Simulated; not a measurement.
## RbIO3 (R3m): H_i (bond centre, by O), q = +1

How does the lattice of RbIO3 (R3m) respond to H_i (bond centre, by O) at charge +1, and which states lie at the filling edge? The model is a cell of 60 host atoms with 1 H put in.

Method: plane-wave PAW DFT, PBEsol; relaxation and single points of a defect supercell at fixed charge in a uniform background.

Most raw output is cut from this account.

## Step 1: Set-up

The cell holds 61 atoms: 12 Rb, 12 I, 36 O and 1 H. Cell: a = 10.058 Å, b = 10.058 Å, c = 12.619 Å, α = 71.7°, β = 71.7°, γ = 65.8°. It derives from RbIO3 (space group R3m). Nearest the centre at fractional (0.509, 0.437, 0.318): H61 at 0.00 Å, I11 at 0.91 Å, O23 at 0.93 Å, O14 at 2.17 Å, O29 at 2.17 Å, O30 at 2.81 Å, O17 at 2.81 Å, Rb5 at 3.39 Å. The cell carries charge +1.

The host's dielectric constants go in as inputs: (4.11, 4.11, 3.51) for the electrons alone, (9.15, 9.15, 7.48) with the ions, from a response run on this crystal (DFPT, PBEsol) at that run's own cell.

The cell's shortest repeat is 10.1 Å.

## Step 2: Geometry, PBEsol

Each atom starts 0.05 Å or so off its site in a random direction. Forces are taken at one point at (¼, ¼, ¼). The cell holds 1 electron fewer than the neutral one, with a uniform background that keeps it neutral on the whole.

File qp1.relax/input.yaml:

```yaml
crystal:
  lattice:
    - [-3.1548727, 5.46439986, 7.83265126]
    - [6.3097454, 5.0e-08, 7.8326513]
    - [6.3097454, 10.92879962, -7.0e-08]
  atoms:
    - { symbol: Rb, position: [0.2571769, 0.2571769, 0.37141155] }
    - { symbol: Rb, position: [0.2571769, 0.59051023, 0.03807822] }
    - { symbol: Rb, position: [0.2571769, 0.92384356, 0.20474488] }
    - { symbol: Rb, position: [0.7571769, 0.09051023, 0.28807822] }
    - { symbol: Rb, position: [0.7571769, 0.42384356, 0.45474488] }
    - { symbol: Rb, position: [0.7571769, 0.7571769, 0.12141155] }
    - { symbol: I, position: [0.00137521, 0.00137521, 0.49931239] }
    - { symbol: I, position: [0.00137521, 0.33470854, 0.16597906] }
    - { symbol: I, position: [0.00137521, 0.66804188, 0.33264573] }
    - { symbol: I, position: [0.50137521, 0.16804188, 0.08264573] }
    - { symbol: I, position: [0.50137521, 0.50137521, 0.24931239] }
    - { symbol: I, position: [0.50137521, 0.83470854, 0.41597906] }
    - { symbol: O, position: [0.29807874, 0.26011985, 0.11045035] }
    - { symbol: O, position: [0.29807874, 0.59345319, 0.27711702] }
    - { symbol: O, position: [0.29807874, 0.92678652, 0.44378368] }
    - { symbol: O, position: [0.79807874, 0.09345319, 0.02711702] }
    - { symbol: O, position: [0.79807874, 0.42678652, 0.19378368] }
    - { symbol: O, position: [0.79807874, 0.76011985, 0.36045035] }
    - { symbol: O, position: [0.01960958, 0.20525569, 0.3045491] }
    - { symbol: O, position: [0.01960958, 0.53858902, 0.47121577] }
    - { symbol: O, position: [0.01960958, 0.87192235, 0.13788244] }
    - { symbol: O, position: [0.51960958, 0.03858902, 0.22121577] }
    - { symbol: O, position: [0.51960958, 0.37192235, 0.38788244] }
    - { symbol: O, position: [0.51960958, 0.70525569, 0.0545491] }
    - { symbol: O, position: [0.01960958, 0.20525569, 0.08301827] }
    - { symbol: O, position: [0.01960958, 0.53858902, 0.24968493] }
    - { symbol: O, position: [0.01960958, 0.87192235, 0.4163516] }
    - { symbol: O, position: [0.51960958, 0.03858902, -0.00031507] }
    - { symbol: O, position: [0.51960958, 0.37192235, 0.1663516] }
    - { symbol: O, position: [0.51960958, 0.70525569, 0.33301827] }
    - { symbol: Rb, position: [0.2571769, 0.2571769, 0.87141155] }
    - { symbol: Rb, position: [0.2571769, 0.59051023, 0.53807822] }
    - { symbol: Rb, position: [0.2571769, 0.92384356, 0.70474488] }
    - { symbol: Rb, position: [0.7571769, 0.09051023, 0.78807822] }
    - { symbol: Rb, position: [0.7571769, 0.42384356, 0.95474488] }
    - { symbol: Rb, position: [0.7571769, 0.7571769, 0.62141155] }
    - { symbol: I, position: [0.00137521, 0.00137521, 0.99931239] }
    - { symbol: I, position: [0.00137521, 0.33470854, 0.66597906] }
    - { symbol: I, position: [0.00137521, 0.66804188, 0.83264573] }
    - { symbol: I, position: [0.50137521, 0.16804188, 0.58264573] }
    - { symbol: I, position: [0.50137521, 0.50137521, 0.74931239] }
    - { symbol: I, position: [0.50137521, 0.83470854, 0.91597906] }
    - { symbol: O, position: [0.29807874, 0.26011985, 0.61045035] }
    - { symbol: O, position: [0.29807874, 0.59345319, 0.77711702] }
    - { symbol: O, position: [0.29807874, 0.92678652, 0.94378368] }
    - { symbol: O, position: [0.79807874, 0.09345319, 0.52711702] }
    - { symbol: O, position: [0.79807874, 0.42678652, 0.69378368] }
    - { symbol: O, position: [0.79807874, 0.76011985, 0.86045035] }
    - { symbol: O, position: [0.01960958, 0.20525569, 0.8045491] }
    - { symbol: O, position: [0.01960958, 0.53858902, 0.97121577] }
    - { symbol: O, position: [0.01960958, 0.87192235, 0.63788244] }
    - { symbol: O, position: [0.51960958, 0.03858902, 0.72121577] }
    - { symbol: O, position: [0.51960958, 0.37192235, 0.88788244] }
    - { symbol: O, position: [0.51960958, 0.70525569, 0.5545491] }
    - { symbol: O, position: [0.01960958, 0.20525569, 0.58301827] }
    - { symbol: O, position: [0.01960958, 0.53858902, 0.74968493] }
    - { symbol: O, position: [0.01960958, 0.87192235, 0.9163516] }
    - { symbol: O, position: [0.51960958, 0.03858902, 0.49968493] }
    - { symbol: O, position: [0.51960958, 0.37192235, 0.6663516] }
    - { symbol: O, position: [0.51960958, 0.70525569, 0.83301827] }
    - { symbol: H, position: [0.509396, 0.436964, 0.317734] }
  host:
    repeats: [1, 1, 2]
    atoms:
      - { symbol: Rb, position: [0.2571769, 0.2571769, 0.7428231] }
      - { symbol: Rb, position: [0.2571769, 0.59051023, 0.07615644] }
      # ... 28 more atoms of the perfect host
total_charge: 1
basis:
  ecutwfc: 420
  xc_grid: 2
hamiltonian:
  xc: pbesol
kpoints:
  mp_grid: { grid: [1, 1, 1], shift: [0.25, 0.25, 0.25] }
scf:
  occupations: { method: fixed }
  max_iter: 80
output:
  forces: true
  charged_corrections:
    epsilon: [4.11, 4.11, 3.51]
    static_epsilon: [9.15, 9.15, 7.48]
    defect_position: [0.509396, 0.436964, 0.317734]
relax:
  f_tol: 0.02
  max_steps: 80
  random_displacement: { amplitude: 0.05, seed: 8830 }
checkpoint:
  write: "../qp1.relax.run"
  compress: false
  write_wavefunctions: true
  write_every: 100000
```

Command:

```
$ dft run input.yaml --threads 4 --pin off --max-ram 7536MiB --backend cpu --events-out ev --progress --plain --runs-dir out
```

It took 5 min on 4 threads of Arm Neoverse V2, shared host; peak memory 2.2 GiB.

Relaxation path (22 of 23):

| step | energy less that of the first step (eV) | largest force component (eV/Å) |
| --- | --- | --- |
| 1 | 0.0000 | 92.5988 |
| 2 | -19.9646 | 22.4474 |
| 3 | -25.2498 | 10.1244 |
| 4 | -27.7818 | 3.0883 |
| 5 | -28.6590 | 2.4752 |
| 6 | -29.0266 | 2.6463 |
| 7 | -29.3304 | 2.8015 |
| 8 | -29.6282 | 2.4475 |
| 9 | -29.8894 | 1.5452 |
| 10 | -29.9666 | 1.5637 |
| 11 | -30.0845 | 0.7972 |
| 13 | -30.1861 | 0.4209 |
| 14 | -30.2120 | 0.2591 |
| 15 | -30.2287 | 0.2875 |
| 16 | -30.2368 | 0.1108 |
| 17 | -30.2250 | 0.1579 |
| 18 | -30.2460 | 0.0720 |
| 19 | -30.2477 | 0.0679 |
| 20 | -30.2492 | 0.0726 |
| 21 | -30.2503 | 0.0438 |
| 22 | -30.2507 | 0.0205 |
| 23 | -30.2508 | 0.0140 |

Relaxation steps 12, 17 were tried and not accepted.

The atoms that moved most (Å, from the sites as typed, ahead of the random displacement, the mean shift of all atoms taken out):

| atom | dx | dy | dz | length |
| --- | --- | --- | --- | --- |
| H61 | 0.584 | 0.707 | -1.146 | 1.467 |
| O23 | -0.075 | 0.548 | -0.386 | 0.675 |
| O24 | 0.211 | 0.324 | -0.472 | 0.610 |
| O52 | -0.010 | 0.484 | -0.202 | 0.524 |
| O14 | -0.156 | 0.441 | -0.198 | 0.508 |
| I11 | -0.070 | -0.225 | 0.223 | 0.324 |
| I42 | 0.008 | -0.237 | 0.188 | 0.302 |
| O58 | -0.001 | 0.229 | -0.081 | 0.243 |

The largest force component ends at 0.0140 eV/Å, within the tolerance of 0.02 eV/Å. The energy fell by 30.25 eV, counted from the randomly displaced start.

Neighbours of H61 at the end:

| atom | distance (Å) |
| --- | --- |
| O23 | 0.993 |
| O14 | 2.043 |
| I40 | 2.491 |
| O43 | 2.534 |
| I11 | 2.583 |
| Rb32 | 2.816 |
| Rb1 | 2.902 |
| O58 | 3.209 |
| O29 | 3.222 |

Among the bonds that opened: O23–I11 1.83 to 2.81 Å; O24–I42 1.83 to 2.67 Å.

Among the atoms that came to bonding distance: O24–I11 1.83 Å (from 2.67); I40–O23 2.02 Å (from 2.67).

## Step 3: Single point

The relaxed structure is kept and the sampling changed to a 2×2×2 shifted mesh. This run also reports how far each state near the gap is spread.

The sampling is now a 2×2×2 shifted mesh.

File qp1.point/input.yaml:

```yaml
crystal:
  checkpoint: "../qp1.relax.run"
  host: checkpoint
total_charge: 1
basis:
  ecutwfc: 420
  xc_grid: 2
hamiltonian:
  xc: pbesol
kpoints:
  mp_grid: { grid: [2, 2, 2], shift: [0.5, 0.5, 0.5] }
scf:
  occupations: { method: fermi_dirac, width: 0.01 }
  max_iter: 80
output:
  forces: true
  eigenvalues: true
  charged_corrections:
    epsilon: [4.11, 4.11, 3.51]
    static_epsilon: [9.15, 9.15, 7.48]
    defect_position: [0.509396, 0.436964, 0.317734]
  eigenstates: { localisation: true }
  populations: true
  band_densities: [{ bands: [v1, v1] }, { bands: [c1, c1] }]
  write_density: true
  write_potential: true
  volumetric_format: npy
checkpoint:
  read: "../qp1.relax.run"
  write: "../qp1.point.run"
  compress: false
  write_wavefunctions: false
  write_every: 100000
```

Run time: 2.2 min. Hardware: 4 threads; peak memory 5.6 GiB.

Under PBEsol at a 2×2×2 shifted mesh the largest force component on this structure is 0.13 eV/Å, so it isn't at rest in these settings.

States next to the filling edge at the first k-point, on the run's own zero (eigenstates.tsv). The participation number counts the atoms that a state is spread over, of 61; bands count from 0.

| spin | band | energy (eV) | occupation | participation | largest share on | share |
| --- | --- | --- | --- | --- | --- | --- |
| both | 258 | 5.020 | 2.00 | 29.9 | O20 | 0.07 |
| both | 259 | 5.031 | 2.00 | 30.9 | O22 | 0.05 |
| both | 260 | 5.103 | 2.00 | 33.5 | O25 | 0.06 |
| both | 261 | 5.157 | 2.00 | 35.5 | O22 | 0.05 |
| both | 262 | 5.358 | 2.00 | 40.6 | O49 | 0.04 |
| both | 263 | 5.445 | 2.00 | 40.6 | I8 | 0.04 |
| both | 264 | 8.540 | 0.00 | 22.4 | I40 | 0.14 |
| both | 265 | 8.587 | 0.00 | 25.5 | I40 | 0.11 |
| both | 266 | 8.837 | 0.00 | 37.7 | I40 | 0.06 |
| both | 267 | 9.111 | 0.00 | 35.6 | I8 | 0.05 |
| both | 268 | 9.262 | 0.00 | 35.6 | I11 | 0.06 |

Under PBEsol at the first k-point of a 2×2×2 shifted mesh, the highest filled state is spread over 41 of 61 atoms, and the lowest empty one, 3.09 eV above it, is spread over 22 of 61 atoms.

Löwdin populations of the atoms near the centre, and their excess over far atoms of the same element, which can also hold differences between inequivalent host sites (the log counts sites from 0):

| atom | distance from the centre (Å) | electrons | excess |
| --- | --- | --- | --- |
| I11 | 1.22 | 14.638 | 0.014 |
| H61 | 1.47 | 0.650 | - |
| O23 | 1.60 | 6.764 | -0.134 |
| O14 | 1.82 | 6.885 | -0.013 |
| O29 | 2.22 | 6.891 | -0.007 |
| O30 | 2.82 | 6.895 | -0.003 |
| O17 | 2.86 | 6.906 | 0.008 |
| O24 | 3.03 | 6.886 | -0.012 |

Smooth density of the highest filled band in the ab plane at fractional z = 0.318, through the centre, with atoms of Rb and I and O within 0.45 Å of it.

Ten even steps from '_' (-0.24 × 1e-2 Å⁻³) to '@' (9.02 × 1e-2 Å⁻³), each cell a mean:
```
________________________________________________________
________________________________________________________
________________________________________________________
________________________________________________________
____________________________________________....________
::....____________________..::..____________......____..
..::::..__________________..----..______________________
____::..__________________..--==..______________________
..__....______________________..________________________
______________..::::..__________________________________
______________--++**==__________________________________
______________..::----..____....________________________
____________________..______....________________________
________________________________________________________
________________________________________________________
________________________________________________________
________________________________________________________
::..__________________________________________________..
++::..______________________________________________..++
@@--________________________________________________..++
::..__________________________________________________..
________________________________________________________
________________________________________________________
________________________________________________________
```
Columns run along a (10.1 Å), rows up along b (10.1 Å). Atoms in or near the plane, at fractional coordinates: Rb at (0.76, 0.09), I at (0.01, 0.67), O at (0.32, 0.55), O at (0.80, 0.76), O at (0.01, 0.21), O at (0.52, 0.71).

Smooth density of the lowest empty band in the ab plane at fractional z = 0.318, through the centre, with atoms of Rb and I and O within 0.45 Å of it.

Ten steps, logarithmic in the rise over the least value, from '_' (0.000 Å⁻³) to '@' (0.052 Å⁻³), each cell a mean:
```
______________________..::--::::......__________________
______________________..::----::::....__________________
..____________________..::::::::::::::..__________......
::..____________________....::::----::::..__..____..::::
--::..____________________......::----::::::----....--==
==::......______________..--====....::::::::====--::====
::::::::......________..::==++**==..__......::--::..----
----------::::::..____..::--==++++::______________..::::
::========----====..__..::::::::::..________________::::
..--==++==--==**##++::..::::::::..____________________..
__..--------::==##@@**..::------::..____________________
______........--##@@%%::==++**++==--..__________________
____________..::==**++..++##%%##**==--..________________
________________..::..::++##%%%%##++==::..______________
______________________::==**##%%##**==::..______________
______________________..--==******++==::..______________
________________________..::--======--::..______________
--..________________________..::::::::....__________..::
--::..____________________________......____________..::
--::..______________________________________________..::
::....________________________________________________..
..........________________......________________________
____........____________............____________________
________....__________..::::::::....____________________
```
Columns run along a (10.1 Å), rows up along b (10.1 Å). Atoms in or near the plane, at fractional coordinates: Rb at (0.76, 0.09), I at (0.01, 0.67), O at (0.32, 0.55), O at (0.80, 0.76), O at (0.01, 0.21), O at (0.52, 0.71).

(Part 1 of 2 ends here.)

[Logs are printed without paths, hosts, clocks, repeated set-up lines and the standing remarks that a program may print on its own settings, such as how far it seeks lower states.]

[Hosts, paths, dates, database ids (printed as entryN), source tags and the programs' standing remarks are cut or masked in the printed files.]

[A defect's name tells the site on which it was built; relaxed atoms can leave that site.]

[For some hosts the program warned that the k-mesh of the response run may be too coarse for force constants and the static dielectric constant; such warnings are not shown here.]
